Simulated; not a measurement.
# Levels of the Nb t₂g bands at Γ, X, M and R and the ratio U/W in cubic SrNbO₃ from three hopping integrals

In SrNbO₃ each niobium atom keeps one 4d electron, which moves in three bands built from the t₂g orbitals xy, yz and zx. Anyone who sets up a Hubbard-type model of this metal needs two energies: the width $W$ of these bands without further interaction, and the repulsion $U$ of two electrons on one site. We ask how much of the band structure three hopping integrals can carry, and how $U$ compares with the width they give.

## From hoppings to bands

We place one orthonormal set of t₂g orbitals on every site of the simple cubic niobium lattice, with lattice constant $a$. The Bloch sum of one orbital has the energy

$$\varepsilon(\mathbf k)=\varepsilon_0+\sum_{\mathbf R\neq 0}t(\mathbf R)\,e^{i\mathbf k\cdot\mathbf R}.$$

The first approximation is to cut this sum. For the xy orbital we keep the four nearest neighbours in its plane ($t_1$), the two along its normal ($t_z$) and the four along the diagonals of the plane ($t_2$). With $c_i=\cos k_ia$ this gives

$$\varepsilon_{xy}=\varepsilon_0+2t_1(c_x+c_y)+2t_zc_z+4t_2c_xc_y .$$

The yz and zx bands follow by permuting the axes.

Hoppings between different t₂g orbitals enter with products of two sines. They vanish at Γ, X, M and R, where every component of $\mathbf k$ is 0 or $\pi/a$, so at these points the formula needs no diagonalisation and every cosine is $\pm1$.

From Γ to R each term changes by the factor $(-1)^{n_x+n_y+n_z}$, where the $n_i$ are the components of the step in lattice constants. Only steps with an odd sum contribute to the difference. The diagonal hopping $t_2$ therefore drops out, and

$$W=E_R-E_\Gamma=-8t_1-4t_z .$$

## The input for SrNbO₃

All energies are counted from the Fermi level. The starting structures of one or more of the runs were taken from the Materials Project.

| quantity | symbol | value | unit | origin |
| --- | --- | --- | --- | --- |
| on-site level, from the Fermi level | $\varepsilon_0$ | 1.009 | eV | computed [1] |
| hopping of an xy orbital to the next site along x or y (ddπ) | $t_1$ | −0.4021 | eV | computed [1] |
| hopping of an xy orbital to the next site along z (ddδ) | $t_z$ | −0.0496 | eV | computed [1] |
| hopping of an xy orbital along the diagonal of its own plane | $t_2$ | −0.08810 | eV | computed [1] |
| constrained-RPA U of the t₂g shell | $U$ | 2.97 | eV | computed [1] |

[1] Computed: unnamed code, constrained RPA on LDA, plane waves, PAW.

The large integral $t_1$ is an effective hopping through the oxygen p orbital between two niobium atoms. The direct δ-type overlap behind $t_z$ is much weaker, which makes each band nearly two-dimensional.

The same calculation also lists longer hoppings between xy orbitals, which the model drops:

hoppings of an xy orbital to its own kind that the model leaves out, as far as the run's list of twelve distinct elements holds them (steps in lattice constants: two in the plane, one along z) (computed: unnamed code, constrained RPA on LDA, plane waves, PAW):

| step | t (eV) |
| --- | --- |
| (2, 0, 0) | 0.0282 |
| (2, 1, 0) | −0.0125 |
| (1, 1, 1) | −0.00640 |
| (2, 2, 0) | −0.00480 |

The table shows the four largest. Two smaller ones stand in the same list: roughly −0.004 eV for the step (3, 0, 0) and +0.003 eV for (2, 0, 1). The list has no value for the step (1, 0, 1).

## The levels

At Γ all cosines are $+1$ and the three orbitals are degenerate:

$$\begin{aligned}E_\Gamma&=\varepsilon_0+4t_1+2t_z+4t_2\\&=1.009+4(-0.4021)+2(-0.0496)+4(-0.08810)=-1.051\ \text{eV}.\end{aligned}$$

At X $=(\pi,0,0)/a$ only $c_x$ changes sign. For yz this is the cosine along the normal, so only the $t_z$ term is reversed:

$$\begin{aligned}E_X^{yz}&=\varepsilon_0+4t_1-2t_z+4t_2\\&=1.009+4(-0.4021)-2(-0.0496)+4(-0.08810)=-0.8526\ \text{eV}.\end{aligned}$$

For xy and zx the two $t_1$ terms cancel:

$$\begin{aligned}E_X^{xy}&=\varepsilon_0+2t_z-4t_2\\&=1.009+2(-0.0496)-4(-0.08810)=1.262\ \text{eV}.\end{aligned}$$

At M $=(\pi,\pi,0)/a$ the xy orbital has both in-plane cosines reversed:

$$\begin{aligned}E_M^{xy}&=\varepsilon_0-4t_1+2t_z+4t_2\\&=1.009-4(-0.4021)+2(-0.0496)+4(-0.08810)=2.166\ \text{eV}.\end{aligned}$$

The other two orbitals at M have the energy $\varepsilon_0-2t_z-4t_2$. This lies $-4t_z$, about 0.2 eV, above the twofold level at X, hence near 1.5 eV.

At R all three cosines are $-1$:

$$\begin{aligned}E_R&=\varepsilon_0-4t_1-2t_z+4t_2\\&=1.009-4(-0.4021)-2(-0.0496)+4(-0.08810)=2.364\ \text{eV}.\end{aligned}$$

## Width and interaction

$$W=E_R-E_\Gamma=2.364-(-1.051)=3.415\ \text{eV},$$

$$\frac{U}{W}=\frac{2.97\ \text{eV}}{3.415\ \text{eV}}=0.870 .$$

## What the dropped hoppings do

The reference is the set of Kohn–Sham levels solved directly in the LDA calculation from which the hoppings were projected. The comparison therefore measures the weight of the longer hoppings, not the accuracy of LDA for the real crystal.

| quantity | estimate | reference | unit | estimate less reference |
| --- | --- | --- | --- | --- |
| Γ, against the Kohn-Sham level solved directly | −1.051 | −1.114 (a) | eV | +0.063 |
| X, single level | −0.8526 | −0.8367 (a) | eV | −0.016 |
| X, twofold level | 1.262 | 1.432 (a) | eV | −0.170 |
| M, single level | 2.166 | 2.316 (a) | eV | −0.15 |
| R | 2.364 | 2.647 (a) | eV | −0.283 |
| width R − Γ | 3.415 | 3.761 (a) | eV | −0.35 (−9.2 %) |

(a) Full calculation, as in [1].

The four tabulated hoppings let us check this cause. At the four points $\cos 2k_ia=1$, and counting the equivalent neighbours gives their correction for xy:

$$\delta\varepsilon_{xy}=4t_{200}+4t_{210}(c_x+c_y)+8t_{111}c_xc_yc_z+4t_{220}.$$

In round numbers, the first term raises every level by 0.11 eV and the last lowers every level by 0.02 eV. The middle terms, at most 0.10 and 0.05 eV in size, change sign from point to point:

- **R:** both are positive, and the sum is about +0.24 eV. This is most of the missing 0.283 eV.
- **Γ:** both are negative, and the sum is about −0.06 eV, which accounts for the miss. The good estimate at Γ thus rests on a cancellation among the omitted terms.
- **M, single level, and X, twofold level:** the sum is about +0.14 eV at each, again close to what is missing.
- **X, single level:** the sum is about +0.04 eV, somewhat more than the small miss there.

The smaller (3, 0, 0) and (2, 0, 1) hoppings, left out of this sum, shift single levels by up to about 0.04 eV, so the agreement should not be read more closely than that.

In the width, the steps (2, 1, 0) and (1, 1, 1) add about 0.2 and 0.1 eV, together 0.3 of the missing 0.35 eV. The (3, 0, 0) and (2, 0, 1) steps together take back about 0.02 eV, and the rest comes from further odd steps too small for the list. The unlisted step (1, 0, 1) has an even sum and drops out of the width. Since the list holds the largest elements, this hopping can be no larger than about 0.002 eV, and its eight equal neighbours shift a single level by at most about 0.02 eV.

In relative terms the model does poorly for the weak dispersion along an orbital's normal, as in the nearly flat yz band from Γ to X. It gives a rise of about 0.20 eV, against about 0.28 eV in the direct solution. With $t_z$ so small, the eight (1, 1, 1) neighbours matter here, adding about 0.1 eV, of which the (2, 0, 1) steps take back about half.

Three hopping integrals thus carry about nine tenths of the width and put the five compared levels in the right order. With the directly solved width, $U/W$ falls from 0.870 to about 0.79. Either way the repulsion is comparable with the width but smaller, so correlations can't be treated as a slight correction. The ratio alone does not decide between metal and Mott insulator, because filling, Hund coupling and orbital degeneracy also count, and $U$ itself belongs to this choice of orbitals and energy window. Tilts of the octahedra, excluded by the cubic cell, would bend the Nb–O–Nb bonds, weaken $t_1$ and so raise $U/W$ at fixed $U$.

Run time: 2.8 min on 4 threads of Arm Neoverse V1, shared host (SCF and constrained RPA, LDA, SrNbO3, 5 atoms, k-mesh 6×6×6, cutoff 420 eV, screening k-mesh 6×6×6).
